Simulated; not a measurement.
# ScAl3 (Pm-3m): cost and accuracy of phonon frequencies, part 2 of 3

Which level is worth its cost for the vibrations of ScAl3 (Pm-3m)?

DFT PBEsol, scalar-relativistic, plane waves, PAW (the session's first sound run).

So far, highest optical mode at the zone centre (no LO-TO term) (cm⁻¹): step 4 (phonons at this level, cutoff 420 eV, level PBEsol, PAW) 338.

## 5. Relaxation at the next level, cutoff 420 eV, level LDA, PAW

LDA is the simplest rung. It overbinds, so a smaller cell is to be expected. The cell is relaxed at this level first, starting from the base cell; the level goes from PBEsol, PAW to LDA, PAW.

This step: DFT LDA, scalar-relativistic, plane waves, PAW.

input.yaml

```yaml
crystal:
  lattice:
    - [4.0716013589, 0.0, 0.0]
    - [0.0, 4.0716013589, 0.0]
    - [0.0, 0.0, 4.0716013589]
  atoms:
    - { symbol: Sc, position: [0.0, 0.0, 0.0] }
    - { symbol: Al, position: [0.5, 0.0, 0.5] }
    - { symbol: Al, position: [0.0, 0.5, 0.5] }
    - { symbol: Al, position: [0.5, 0.5, 0.0] }
kpoints:
  mp_grid: { grid: [12, 12, 12] }
hamiltonian:
  xc: lda
scf:
  occupations: { method: methfessel_paxton, width: 0.2 }
output:
  forces: true
  stress: true
  eigenvalues: true
relax:
  adjacent_minimum: "off"
  f_tol: 0.001
  max_steps: 60
  cell: { stress_tol: 0.01 }
```

On the command line:

```sh
$ dft run input.yaml --threads 4 --pin off --max-ram 16384MiB --backend cpu --events-out ev --progress --plain --runs-dir out
```

Numbers of over 12 decimals in the logs are rounded to 6 here.

Output:

```text
[...]
Crystal: 4 atoms, lattice volume = 67.499 Å³
Basis set: ecut = 420 eV, 1357 PW (Γ)
Bands: 14, of which v1, the nominal top of the filled ones, is band 10 counted from 1 (9 counted from 0)
Symmetry: 48 space group operations
[...]
k-points: 84 of 1728
[...]
--- Relaxed structure (5 steps of the walk, 5 accepted, 2 SCFs on fresh bases) ---
[...]
cell:  # Å, volume = 65.5402 Å³
    - [4.031834, 0, 0]
    - [0, 4.031834, 0.0]
    - [0, 0.0, 4.031834]
  atoms:
    - { symbol: Sc, position: [0, 0, 0] }
    - { symbol: Al, position: [0.500000, 0, 0.500000] }
    - { symbol: Al, position: [0, 0.500000, 0.500000] }
    - { symbol: Al, position: [0.500000, 0.500000, 0] }
[key lines of the parts left out:]
SCF converged after 4 iterations
Free energy (F): -3629.643746 eV
Fermi energy:    9.478735 eV
P = ⅓ Tr σ = -0.0001 GPa (-0.001 kbar)
```

Wall time 7.5 s (4 threads of Arm Neoverse V2, shared host); peak memory 0.4 GiB.

The steps of the relaxation:

| step | energy less that of the first step (eV) | largest force component (eV/Å) | pressure (GPa) | volume (Å³) |
| --- | --- | --- | --- | --- |
| 1 | 0.0000 | 0.0000 | -2.68 | 67.50 |
| 2 | -0.0101 | 0.0000 | 1.97 | 64.28 |
| 3 | -0.0173 | 0.0000 | -0.09 | 65.61 |
| 4 | -0.0174 | 0.0000 | 0.00 | 65.55 |
| 5* | -0.0168 | 0.0000 | -0.02 | 65.55 |
| 6 | -0.0168 | 0.0000 | 0.00 | 65.54 |
| 7* | -0.0168 | 0.0000 | 0.00 | 65.54 |

Relaxation steps marked * repeat the geometry before them on a plane-wave basis chosen anew for their cell, so energy and pressure can jump there.

Forces are held to the 48 operations that the run works with; a distortion that breaks them can't arise in this run.

```
conventional cell, symmetrised  before  after  change
                         a (Å)   4.072  4.032  -1.0 %
                         b (Å)   4.072  4.032  -1.0 %
                         c (Å)   4.072  4.032  -1.0 %
              volume (Å³/atom)   16.87  16.39  -2.9 %
```

The relaxed structure:

```xyz
4
Lattice="4.0318 0.0000 0.0000 0.0000 4.0318 0.0000 0.0000 0.0000 4.0318" Properties=species:S:1:pos:R:3 pbc="T T T"
Sc    0.0000    0.0000    0.0000
Al    2.0159    0.0000    2.0159
Al    0.0000    2.0159    2.0159
Al    2.0159    2.0159    0.0000
```

This step gave:

| Property | Result |
| --- | --- |
| pressure | -1.01e-4 GPa |
| volume per atom | 16.39 Å³ |

The volume is 16.39 Å³/atom, -2.9 % against the base level.

## 6. Phonons at this level, cutoff 420 eV, level LDA, PAW

Phonons at this level's own cell.

input.yaml, the sections that differ from step 5:

```yaml
crystal:
  lattice:
    - [4.0318335692, 0.0, 0.0]
    - [0.0, 4.0318335692, 0.0]
    - [0.0, 0.0, 4.0318335692]
  atoms:
    - { symbol: Sc, position: [0.0, 0.0, 0.0] }
    - { symbol: Al, position: [0.5, 0.0, 0.5] }
    - { symbol: Al, position: [0.0, 0.5, 0.5] }
    - { symbol: Al, position: [0.5, 0.5, 0.0] }
output:
  eigenvalues: true
phonons:
  method: dfpt
# kpoints, hamiltonian, scf: as in step 5
# relax: removed
```

Output:

```text
[...]
Crystal: 4 atoms, lattice volume = 65.540 Å³
Basis set: ecut = 420 eV, 1309 PW (Γ), exchange–correlation on 54×54×54 points (8 copies of the dense FFT grid, shifted against one another)
Bands: 14, of which v1, the nominal top of the filled ones, is band 10 counted from 1 (9 counted from 0)
Symmetry: 48 space group operations
k-points: 343 of 1728 (irreducible under 8 space group operations)
[...]
k-point 1: bands = [... 6 lower, 6.8378, 7.6846, 7.6846, 8.0671, 10.7307, 10.7307, 10.7863, 11.0383]
  k-point 2: bands = [... 6 lower, 6.9868, 7.6940, 7.6940, 8.5877, 10.6536, 10.6536, 10.8461, 11.6963]
  k-point 342: bands = [... 6 lower, 4.5979, 4.9019, 6.5421, 6.5421, 6.5421, 10.5212, 12.1213, 12.1213]
[...]
ASR residual: 7.294e-5 → 0.000e0 eV/Å²; symmetrization residual: 4.124e-6 eV/Å²
  ASR residual per site (eV/Å²): 7.29e-5 5.75e-6 5.75e-6 5.75e-6
[...]
[key lines of the parts left out:]
SCF converged after 8 iterations
Free energy (F): -3629.643747 eV
Fermi energy:    9.478734 eV
```

The job ended after 26 s (4 threads; peak memory 1.3 GiB).

Patterns of degenerate modes are one choice out of their space. Modes at Γ, with each element's share of the kinetic energy:

| mode | frequency (cm⁻¹) | symmetry | Sc % | Al % |
| --- | --- | --- | --- | --- |
| 1 | 0.0 | acoustic | 36 | 64 |
| 2 | 0.0 | acoustic | 36 | 64 |
| 3 | 0.0 | acoustic | 36 | 64 |
| 4 | 248.2 | T1u | 25 | 75 |
| 5 | 248.2 | T1u | 25 | 75 |
| 6 | 248.2 | T1u | 25 | 75 |
| 7 | 261.6 | T2u | 0 | 100 |
| 8 | 261.6 | T2u | 0 | 100 |
| 9 | 261.6 | T2u | 0 | 100 |
| 10 | 342.8 | T1u | 39 | 61 |
| 11 | 342.8 | T1u | 39 | 61 |
| 12 | 342.8 | T1u | 39 | 61 |

The highest optical mode at the zone centre (no LO-TO term) is 342.8 cm⁻¹, +4.9 cm⁻¹ against the base run, at a volume -2.9 % from the base. Acoustic zeros apart, the lowest mode solved is real, 248 cm⁻¹.

## 7. Relaxation at the next level, cutoff 420 eV, level PBE, PAW

PBE is the common GGA; it tends to give cells a little large. The cell is relaxed at this level first, starting from the base cell; the level goes from PBEsol, PAW to PBE, PAW.

This step: DFT PBE, scalar-relativistic, plane waves, PAW.

input.yaml

```yaml
crystal:
  lattice:
    - [4.0716013589, 0.0, 0.0]
    - [0.0, 4.0716013589, 0.0]
    - [0.0, 0.0, 4.0716013589]
  atoms:
    - { symbol: Sc, position: [0.0, 0.0, 0.0] }
    - { symbol: Al, position: [0.5, 0.0, 0.5] }
    - { symbol: Al, position: [0.0, 0.5, 0.5] }
    - { symbol: Al, position: [0.5, 0.5, 0.0] }
kpoints:
  mp_grid: { grid: [12, 12, 12] }
hamiltonian:
  xc: pbe
scf:
  occupations: { method: methfessel_paxton, width: 0.2 }
output:
  forces: true
  stress: true
  eigenvalues: true
relax:
  adjacent_minimum: "off"
  f_tol: 0.001
  max_steps: 60
  cell: { stress_tol: 0.01 }
```

Output:

```text
[...]
Crystal: 4 atoms, lattice volume = 67.499 Å³
Basis set: ecut = 420 eV, 1357 PW (Γ), exchange–correlation on 60×60×60 points (8 copies of the dense FFT grid, shifted against one another)
Bands: 14, of which v1, the nominal top of the filled ones, is band 10 counted from 1 (9 counted from 0)
Symmetry: 48 space group operations
[...]
k-points: 84 of 1728
[...]
k-point 83: bands = [... 6 lower, 4.3311, 4.6847, 6.1624, 6.1624, 6.1624, 10.0329, 11.6912, 11.6912]
--- Relaxed structure (5 steps of the walk, 5 accepted, 2 SCFs on fresh bases) ---
[...]
cell:  # Å, volume = 69.2030 Å³
    - [4.105585, 0, 0]
    - [0, 4.105585, 0.0]
    - [0, 0.0, 4.105585]
  atoms:
    - { symbol: Sc, position: [0, 0, 0] }
    - { symbol: Al, position: [0.5, 0, 0.5] }
    - { symbol: Al, position: [0, 0.5, 0.5] }
    - { symbol: Al, position: [0.5, 0.5, 0] }
[key lines of the parts left out:]
SCF converged after 7 iterations
Free energy (F): -3750.134413 eV
Fermi energy:    9.127896 eV
P = ⅓ Tr σ = 0.0001 GPa (0.001 kbar)
```

The job ended after 8.2 s (4 threads; peak memory 0.41 GiB).

Step by step:

| step | energy less that of the first step (eV) | largest force component (eV/Å) | pressure (GPa) | volume (Å³) |
| --- | --- | --- | --- | --- |
| 1 | 0.0000 | 0.0000 | 2.28 | 67.50 |
| 2 | -0.0059 | 0.0000 | -1.35 | 70.31 |
| 3 | -0.0111 | 0.0000 | -0.05 | 69.24 |
| 4 | -0.0111 | 0.0000 | 0.00 | 69.19 |
| 5* | -0.0119 | 0.0000 | 0.01 | 69.19 |
| 6 | -0.0118 | 0.0000 | 0.00 | 69.20 |
| 7* | -0.0118 | 0.0000 | 0.00 | 69.20 |

Relaxation steps marked * repeat the geometry before them on a plane-wave basis chosen anew for their cell, so energy and pressure can jump there.

The run keeps the 48 symmetry operations that it works with, so distortions that break them were not tested.

```csv
"conventional cell, symmetrised",before,after,change
a (Å),4.072,4.106,+0.8 %
b (Å),4.072,4.106,+0.8 %
c (Å),4.072,4.106,+0.8 %
volume (Å³/atom),16.87,17.30,+2.5 %
```

The relaxed structure:

```xyz
4
Lattice="4.1056 0.0000 0.0000 0.0000 4.1056 0.0000 0.0000 0.0000 4.1056" Properties=species:S:1:pos:R:3 pbc="T T T"
Sc    0.0000    0.0000    0.0000
Al    2.0528    0.0000    2.0528
Al    0.0000    2.0528    2.0528
Al    2.0528    2.0528    0.0000
```

The volume is 17.30 Å³/atom, +2.5 % against the base level.

The cell grew by 2.5 % in volume.

## 8. Phonons at this level, cutoff 420 eV, level PBE, PAW

Phonons at this level's own cell.

input.yaml, the sections that differ from step 7:

```yaml
crystal:
  lattice:
    - [4.1055846368, 0.0, 0.0]
    - [0.0, 4.1055846368, 0.0]
    - [0.0, 0.0, 4.1055846368]
  atoms:
    - { symbol: Sc, position: [0.0, 0.0, 0.0] }
    - { symbol: Al, position: [0.5, 0.0, 0.5] }
    - { symbol: Al, position: [0.0, 0.5, 0.5] }
    - { symbol: Al, position: [0.5, 0.5, 0.0] }
output:
  eigenvalues: true
phonons:
  method: dfpt
# kpoints, hamiltonian, scf: as in step 7
# relax: removed
```

Output:

```text
[...]
Crystal: 4 atoms, lattice volume = 69.203 Å³
Basis set: ecut = 420 eV, 1357 PW (Γ), exchange–correlation on 60×60×60 points (8 copies of the dense FFT grid, shifted against one another)
Bands: 14, of which v1, the nominal top of the filled ones, is band 10 counted from 1 (9 counted from 0)
Symmetry: 48 space group operations
k-points: 343 of 1728 (irreducible under 8 space group operations)
[...]
k-point 1: bands = [... 6 lower, 6.5522, 7.3086, 7.3086, 7.7218, 10.3634, 10.3634, 10.4232, 10.6348]
  k-point 2: bands = [... 6 lower, 6.7007, 7.3325, 7.3325, 8.2567, 10.2697, 10.2697, 10.4789, 11.2666]
  k-point 342: bands = [... 6 lower, 4.3311, 4.6847, 6.1624, 6.1624, 6.1624, 10.0329, 11.6912, 11.6912]
[...]
ASR residual: 4.769e-5 → 0.000e0 eV/Å²; symmetrization residual: 4.958e-6 eV/Å²
  ASR residual per site (eV/Å²): 3.11e-5 4.77e-5 4.77e-5 4.77e-5
[...]
[key lines of the parts left out:]
SCF converged after 8 iterations
Free energy (F): -3750.134413 eV
Fermi energy:    9.127895 eV
```

Wall time 27 s (4 threads); peak memory 1.3 GiB; 1.7 min of CPU time.

The highest optical mode at the zone centre (no LO-TO term) is 329.0 cm⁻¹, -8.9 cm⁻¹ against the base run, at a volume +2.5 % from the base. Acoustic zeros apart, the lowest mode solved is real, 233 cm⁻¹.

## 9. Relaxation at the next level, cutoff 420 eV, level PBE+D3(BJ), PAW

PBE is the common GGA; it tends to give cells a little large. A dispersion correction is added, which pulls weakly bound parts together and so changes the cell and the soft modes. The cell is relaxed at this level first, starting from the base cell; the level goes from PBEsol, PAW to PBE+D3(BJ), PAW. More than one thing changes, so a shift can't be laid on one alone.

This step: DFT PBE+D3(BJ), scalar-relativistic, plane waves, PAW.

Edit input.yaml of step 8 so:

```diff
@@ -2,5 +2,5 @@
   lattice:
-    - [4.1055846368, 0.0, 0.0]
-    - [0.0, 4.1055846368, 0.0]
-    - [0.0, 0.0, 4.1055846368]
+    - [4.0716013589, 0.0, 0.0]
+    - [0.0, 4.0716013589, 0.0]
+    - [0.0, 0.0, 4.0716013589]
   atoms:
@@ -14,2 +14,3 @@
   xc: pbe
+  dispersion: d3bj
 scf:
@@ -17,4 +18,9 @@
 output:
+  forces: true
+  stress: true
   eigenvalues: true
-phonons:
-  method: dfpt
+relax:
+  adjacent_minimum: "off"
+  f_tol: 0.001
+  max_steps: 60
+  cell: { stress_tol: 0.01 }
```

Output:

```text
[...]
Crystal: 4 atoms, lattice volume = 67.499 Å³
Basis set: ecut = 420 eV, 1357 PW (Γ), exchange–correlation on 60×60×60 points (8 copies of the dense FFT grid, shifted against one another)
Bands: 14, of which v1, the nominal top of the filled ones, is band 10 counted from 1 (9 counted from 0)
Symmetry: 48 space group operations
[...]
k-points: 84 of 1728
[...]
--- Relaxed structure (4 steps of the walk, 4 accepted, 1 SCFs on fresh bases) ---
[...]
cell:  # Å, volume = 66.3922 Å³
    - [4.049230, 0, 0]
    - [0, 4.049230, 0.0]
    - [0, 0.0, 4.049230]
  atoms:
    - { symbol: Sc, position: [0, 0, 0] }
    - { symbol: Al, position: [0.500000, 0, 0.500000] }
    - { symbol: Al, position: [0, 0.500000, 0.500000] }
    - { symbol: Al, position: [0.500000, 0.500000, 0] }
[key lines of the parts left out:]
SCF converged after 5 iterations
Free energy (F): -3751.663325 eV
Fermi energy:    9.582612 eV
P = ⅓ Tr σ = -0.0090 GPa (-0.090 kbar)
```

Elapsed: 6.3 s, on 4 threads; peak memory 0.39 GiB.

Relaxation path:

| step | energy less that of the first step (eV) | largest force component (eV/Å) | pressure (GPa) | volume (Å³) |
| --- | --- | --- | --- | --- |
| 1 | 0.0000 | 0.0000 | -1.52 | 67.50 |
| 2 | -0.0036 | 0.0000 | 1.07 | 65.67 |
| 3 | -0.0057 | 0.0000 | -0.03 | 66.41 |
| 4 | -0.0057 | 0.0000 | 0.00 | 66.39 |
| 5* | -0.0053 | 0.0000 | -0.01 | 66.39 |

Relaxation steps marked * repeat the geometry before them on a plane-wave basis chosen anew for their cell, so energy and pressure can jump there.

The run keeps the 48 symmetry operations that it works with, so distortions that break them were not tested.

```csv
"conventional cell, symmetrised",before,after,change
a (Å),4.072,4.049,-0.5 %
b (Å),4.072,4.049,-0.5 %
c (Å),4.072,4.049,-0.5 %
volume (Å³/atom),16.87,16.60,-1.6 %
```

The volume is 16.60 Å³/atom, -1.6 % against the base level.

The cell shrank by 1.6 % in volume.

## 10. Phonons at this level, cutoff 420 eV, level PBE+D3(BJ), PAW

Phonons at this level's own cell.

input.yaml, the sections that differ from step 9:

```yaml
crystal:
  lattice:
    - [4.0492300645, 0.0, 0.0]
    - [0.0, 4.0492300645, 0.0]
    - [0.0, 0.0, 4.0492300645]
  atoms:
    - { symbol: Sc, position: [0.0, 0.0, 0.0] }
    - { symbol: Al, position: [0.5, 0.0, 0.5] }
    - { symbol: Al, position: [0.0, 0.5, 0.5] }
    - { symbol: Al, position: [0.5, 0.5, 0.0] }
output:
  eigenvalues: true
phonons:
  method: dfpt
# kpoints, hamiltonian, scf: as in step 9
# relax: removed
```

Output:

```text
[...]
Crystal: 4 atoms, lattice volume = 66.392 Å³
Basis set: ecut = 420 eV, 1309 PW (Γ), exchange–correlation on 60×60×60 points (8 copies of the dense FFT grid, shifted against one another)
Bands: 14, of which v1, the nominal top of the filled ones, is band 10 counted from 1 (9 counted from 0)
Symmetry: 48 space group operations
k-points: 343 of 1728 (irreducible under 8 space group operations)
[...]
ASR residual: 3.659e-5 → 0.000e0 eV/Å²; symmetrization residual: 4.710e-6 eV/Å²
  pairwise dispersion correction: d3bj (s6 = 1.0, s8 = 0.7875, a1 = 0.4289, a2_bohr = 4.4407), with the weights of each atom's references fixed at the reference crystal's, and the forces and stress that the weights' published response gives there kept as a pressure on the atom's counted neighbours (hamiltonian.dispersion)
  ASR residual per site (eV/Å²): 3.66e-5 2.49e-5 2.49e-5 2.49e-5
[...]
[key lines of the parts left out:]
SCF converged after 8 iterations
Free energy (F): -3751.663325 eV
Fermi energy:    9.582612 eV
```

Wall time 27 s (4 threads); peak memory 1.3 GiB.

The highest optical mode at the zone centre (no LO-TO term) is 351.3 cm⁻¹, +13.4 cm⁻¹ against the base run, at a volume -1.6 % from the base. Acoustic zeros apart, the lowest mode solved is real, 250 cm⁻¹.

(Part 2 of 3 ends here.)

[Logs are printed without paths, hosts, clocks, repeated set-up lines and the standing remarks that a program may print on its own settings, such as how far it seeks lower states.]

[Hosts, paths, dates, database ids (printed as entryN), source tags and the programs' standing remarks are cut or masked in the printed files.]
